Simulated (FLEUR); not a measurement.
# Energy mapping worked by hand: CrPdO2

Aim: get Heisenberg couplings of CrPdO2 from the energies of collinear orders, with pencil and paper, and test them on an order left out of the fit.

Method: PBEsol with U = 3.5 eV on Cr d; all-electron FLAPW, Dirac cores, scalar-relativistic bands, in FLEUR MaX-R8.1.

**Measured values to reproduce.**

For PdCrO2, delafossite (NaCl-flux-grown single crystal, zero field, 2 K), “Magnetic structure of the conductive triangular-lattice antiferromagnet PdCrO2” (2014, arxiv:1403.2804) gives, by single-crystal neutron diffraction, magnetic refinement: moment (ordered moment per Cr, 120-degree structure models (3) and (4)) 2.2 μB [model-dependent refined moment; no uncertainty given; coplanar and non-coplanar models …].

**1. Starting point**

Symmetry: R-3m, No. 166, trigonal system. The conventional cell has a = 2.944 Å, b = 2.944 Å, c = 18.058 Å, α = 90.00°, β = 90.00°, γ = 120.00°. Nearest to Cr lie 6 O at 1.97 Å. Pd has 2 O at 2.01 Å nearest. Nearest to O lie 3 Cr at 1.97 Å and 1 Pd at 2.01 Å. Farther neighbours and most contacts between anions are not listed.

Structure file:

```xyz
4
Lattice="1.4721 0.8499 6.0194 -1.4721 0.8499 6.0194 0.0000 -1.6998 6.0194" Properties=species:S:1:pos:R:3 pbc="T T T"
Cr    0.0000    0.0000    9.0291
Pd    0.0000    0.0000    0.0000
O     0.0000    0.0000   16.0478
O     0.0000    0.0000    2.0103
```

The cell comes from a database of computed structures and need not be the stable phase.

**2. The parallel order**

All energies count from this run. A Hubbard U acts on the open shell, since semilocal functionals spread its electrons too much.

inpgen writes inp.xml from crystal.txt; cutoffs, mixing, functional, smearing and local orbitals are then set in the file. The k list default-1 (kpts.xml, not shown) is a Γ-centred 8×8×8 mesh; where the ranks do not divide the number of points, some are split in two of half the weight.

Contents of inp.xml:

```
<?xml version="1.0" encoding="UTF-8" standalone="no"?>
<fleurInput fleurInputVersion="0.39">
   <comment>
      CrPdO2
   </comment>
   <calculationSetup>
      <cutoffs Kmax="4.4" Gmax="13.2" GmaxXC="13.2" numbands="0"/>
      <scfLoop itmax="130" minDistance="0.0001" maxIterBroyd="15" imix="Anderson" alpha="0.05" precondParam="0.0" spinf="2.0" sdNocoIR="T"/>
      <coreElectrons ctail="T" frcor="F" kcrel="0" coretail_lmax="0"/>
      <xcFunctional name="PBEs" relativisticCorrections="F"/>
      <magnetism jspins="2"/>
      <soc l_soc="F" theta="0.0" phi="0.0" spav="F"/>
      <expertModes spex="0" secvar="F"/>
      <geometryOptimization l_f="F" forcealpha="1.0" forcemix="BFGS" epsdisp="0.00001" epsforce="0.00001"/>
      <ldaU l_linMix="F" mixParam="0.05" spinf="1.0"/>
   </calculationSetup>
   <cell>
      <bzIntegration valenceElectrons="42.0" mode="hist" fermiSmearingEnergy="0.00293995">
         <kPointListSelection listName="default-1"/>
         <xi:include xmlns:xi="http://www.w3.org/2001/XInclude" href="kpts.xml"> </xi:include>
      </bzIntegration>
      <xi:include xmlns:xi="http://www.w3.org/2001/XInclude" href="sym.xml"> </xi:include>
      <bulkLattice scale="1.0">
         <bravaisMatrix>
            <row-1>    2.7817832282459318     1.6060632955983400    11.3750129740966681</row-1>
            <row-2>   -2.7817832282459318     1.6060632955983400    11.3750129740966681</row-2>
            <row-3>    0.0000000000000000    -3.2121265913667556    11.3750129740777712</row-3>
         </bravaisMatrix>
      </bulkLattice>
   </cell>
   <atomSpecies>
      <species name="Chromium (3.000" element="Cr" atomicNumber="24">
         <mtSphere radius="2.32" gridPoints="767" logIncrement="0.016"/>
         <atomicCutoffs lmax="8" lnonsphr="6"/>
         <electronConfig flipSpins="F">
            <coreConfig>(1s1/2) (2s1/2) (2p1/2) (2p3/2)</coreConfig>
            <valenceConfig>(3s1/2) (3p1/2) (3p3/2) (4s1/2) (3d3/2) (3d5/2)</valenceConfig>
            <stateOccupation state="(4s1/2)" spinUp="0.5" spinDown="0.5"/>
            <stateOccupation state="(3d3/2)" spinUp="1.0" spinDown="1.0"/>
            <stateOccupation state="(3d5/2)" spinUp="3.0" spinDown="0.0"/>
         </electronConfig>
         <energyParameters s="4" p="4" d="3" f="4"/>
         <ldaU l="2" U="3.5" J="0.0" l_amf="F"/>
         <lo type="SCLO" l="0" n="3" eDeriv="0"/>
         <lo type="SCLO" l="1" n="3" eDeriv="0"/>
      </species>
      <species name="Palladium (Pd)" element="Pd" atomicNumber="46">
         <mtSphere radius="2.39" gridPoints="791" logIncrement="0.016"/>
         <atomicCutoffs lmax="8" lnonsphr="6"/>
         <electronConfig flipSpins="F">
            <coreConfig>(1s1/2) (2s1/2) (2p1/2) (2p3/2) (3s1/2) (3p1/2) (3p3/2) (4s1/2) (3d3/2) (3d5/2)</coreConfig>
            <valenceConfig>(4p1/2) (4p3/2) (5s1/2) (4d3/2) (4d5/2)</valenceConfig>
            <stateOccupation state="(5s1/2)" spinUp="0.500000" spinDown="0.500000"/>
            <stateOccupation state="(4d3/2)" spinUp="1.800000" spinDown="1.800000"/>
            <stateOccupation state="(4d5/2)" spinUp="2.700000" spinDown="2.700000"/>
         </electronConfig>
         <energyParameters s="5" p="5" d="4" f="4"/>
         <lo type="SCLO" l="1" n="4" eDeriv="0"/>
      </species>
      <species name="Oxygen (O)" element="O" atomicNumber="8">
         <mtSphere radius="1.31" gridPoints="433" logIncrement="0.024"/>
         <atomicCutoffs lmax="6" lnonsphr="4"/>
         <electronConfig flipSpins="F">
            <coreConfig>(1s1/2)</coreConfig>
            <valenceConfig>(2s1/2) (2p1/2) (2p3/2)</valenceConfig>
            <stateOccupation state="(2p1/2)" spinUp="0.666667" spinDown="0.666667"/>
            <stateOccupation state="(2p3/2)" spinUp="1.333333" spinDown="1.333333"/>
         </electronConfig>
         <energyParameters s="2" p="2" d="3" f="4"/>
      </species>
   </atomSpecies>
   <atomGroups>
      <atomGroup species="Chromium (3.000">
         <relPos label="                   1">1.000/2.000 1.000/2.000 1.000/2.000</relPos>
         <force calculate="T" relaxXYZ="TTT"/>
      </atomGroup>
      <atomGroup species="Palladium (Pd)">
         <relPos label="                   2">.0000000000 .0000000000 .0000000000</relPos>
         <force calculate="T" relaxXYZ="TTT"/>
      </atomGroup>
      <atomGroup species="Oxygen (O)">
         <relPos label="                   3">-.1113259100 -.1113259100 -.1113259100</relPos>
         <relPos label="                   4">.1113259100 .1113259100 .1113259100</relPos>
         <force calculate="T" relaxXYZ="TTT"/>
      </atomGroup>
   </atomGroups>
   <output dos="F" band="F" slice="F">
      <bandDOS minEnergy="-.5*Htr" maxEnergy="0.5*Htr" sigma="0.015" storeEVData="T"/>
      <plotting iplot="0" polar="F">
         <plot TwoD="T" vec1="  1.0  0.0  0.0" vec2="  0.0  1.0  0.0" vec3="  0.0  0.0  1.0" zero="  0.0  0.0  0.0" file="plot"/>
      </plotting>
      <moessbauerParams electricFieldGradient="F" isomerShift="F" coreHyperfine="F" valenceHyperfine="F"/>
   </output>
</fleurInput>
```

Contents of crystal.txt:

```
CrPdO2
&input film=F cartesian=F /
1.47205629008  0.84989209531  6.01939763970
-1.47205629008  0.84989209531  6.01939763970
0.00000000000  -1.69978419071  6.01939763969
1.8897261246
1.0 1.0 1.0

4
24 0.50000000000  0.50000000000  0.50000000000 : 3.000
46 0.00000000000  0.00000000000  0.00000000000
8 0.88867409000  0.88867409000  0.88867409000
8 0.11132591000  0.11132591000  0.11132591000

&kpt div1=8 div2=8 div3=8 gamma=T /
```

On the command line:

```console
$ OMP_NUM_THREADS=1 inpgen -f crystal.txt > inpgen.log  # inp.xml is then edited as shown
$ OMP_NUM_THREADS=1 mpirun -n 4 fleur_MPI > fleur.log
```

The log of the run:

```text
Welcome to FLEUR        (www.flapw.de)
      MaX-Release 8.1          (www.max-centre.eu)

 ========== k-point set info ==========
 Selected k-point list: default-1
 k-point list type: mesh
 0 x 0 x 0
 Number of k points: 68

 [... set-up left out ...]
 no density matrix found ... skipping LDA+U
 Reset of history
 Iteration:     1   Distance:      41.54733825 me/bohr^3
 Iteration:     2   Distance:      33.03569676 me/bohr^3
 Iteration:     3   Distance:      28.41406537 me/bohr^3
 Iteration:     4   Distance:      15.09125955 me/bohr^3
[...]
[... left out ...]
            <freeEnergy value="-6244.4224891937"/>
            <extrapolationTo0K value="-6244.4220469021"/>
         </totalEnergy>
         [... left out ...]
         <ldaUDensityMatrixConvergence>
            <distance spin="1" distance="0.000004"/>
            <distance spin="2" distance="0.000003"/>
         </ldaUDensityMatrixConvergence>
         <densityConvergence units="me/bohr^3">
            <chargeDensity spin="1" distance="0.0000517794"/>
            <chargeDensity spin="2" distance="0.0000658438"/>
            <overallChargeDensity distance="0.0000887828"/>
            <spinDensity distance="0.0000784260"/>
         </densityConvergence>
      </iteration>
```

It took 75 s on 4 MPI ranks of Intel Xeon Platinum 8488C (Sapphire Rapids), shared host; peak memory 0.32 GiB; 5 min of CPU time.

Spin moment in the muffin-tin sphere by atom:

| atom | spin moment in the muffin-tin sphere (μB) |
| --- | --- |
| Cr1 | 2.87 |
| Pd2 | -0.01 |
| O3 | -0.02 |
| O4 | -0.02 |

Read from the output:

```
free energy                                                       : -169919.3922 eV
program's band gap on this mesh (in a metal only a level spacing) : 0.001948 eV
magnetization                                                     : 2.928 μB
final state                                                       : ferromagnetic
```

After 24 cycles the largest moment stands at 2.87 μB.

**3. The orders used for the fit**

The other orders were run with the same settings, on meshes that hold the same points. Free energies are divided by the number of Cr atoms; q is in fractions of the reciprocal vectors of the first run's cell.

| order | atoms | mesh | free energy (eV) | eV per Cr | largest moment (μB) |
| --- | --- | --- | --- | --- | --- |
| F + | 4 | 8×8×8 | -169919.3922 | -169919.3922 | 2.87 |
| AF q=(0,1/2,1/2) +- | 8 | 8×4×8 | -339838.7950 | -169919.3975 | 2.82 |

**4. Counting neighbours**

With E = −Σ J e_i·e_j over ordered pairs of unit vectors, turning a neighbour from parallel to opposed costs 2J a Cr atom. So an order lies 2 Σ n J over the parallel one, n being the opposed neighbours in each shell.

| shell | distance (Å) | neighbours | opposed in AF q=(0,1/2,1/2) +- | opposed in AF q=(0,0,1/2) +- |
| --- | --- | --- | --- | --- |
| J1 | 2.94 | 6 | 4 | 4 |
| J2 | 5.10 | 6 | 4 | 4 |

Only J1 is kept.

**5. Solving**

```
2 × 4 × J1 = -5.3 meV    (AF q=(0,1/2,1/2) +-)
J1 = -0.66 meV
```

**6. The test**

The couplings now give the orders that were left out:

```
2 × 4 × (-0.66) = -5.3 meV    (AF q=(0,0,1/2) +-)
```

The runs themselves:

| order | atoms | mesh | free energy (eV) | eV per Cr | largest moment (μB) | over the parallel order (meV) | foretold (meV) |
| --- | --- | --- | --- | --- | --- | --- | --- |
| AF q=(0,0,1/2) +- | 8 | 8×8×4 | -339838.7996 | -169919.3998 | 2.82 | -7.6 | -5.3 |

**7. Outcome**

| Item | Value |
| --- | --- |
| effective coupling of the reversed pairs, counted on J1 (Cr–Cr at 2.94 Å) | -0.66 meV |
| largest miss on the orders left out | 2.3 meV |

In words: The model misses the order left out by 2.3 meV, 31 % of the largest distance from the parallel order, so it fails: these couplings alone don't describe the crystal. The largest moments of the orders differ by 1.7 % of the greatest. One difference fixes one number: it sums all reversed shells and need not be the coupling of the nearest one, even in sign. Computed site moments are spin alone, inside the muffin-tin sphere; measured ones also hold the orbital part and what lies outside the sphere, and fluctuations can lower them.

Computed beside measured:

| quantity | measured | PBEsol with U = 3.5 eV on Cr d |
| --- | --- | --- |
| moment (Cr) (μB) | 2.2 | 2.82 (+28.2 %) |

Measured values from arxiv:1403.2804 (2014).

How well it matches: The moment is off by +28.2 %. No cell relaxation is part of this session.

[Logs and program files are shortened in this print: banners, set-up blocks, solver, clock and traceback lines can be left out without a mark of their own.]

[Logs are printed without paths, hosts, clocks, repeated set-up lines and the standing remarks that a program may print on its own settings, such as how far it seeks lower states.]

[Hosts, paths, dates, database ids (printed as entryN), source tags and the programs' standing remarks are cut or masked in the printed files.]

[Where a cell is said to come from a database of computed structures, the database is the Materials Project.]
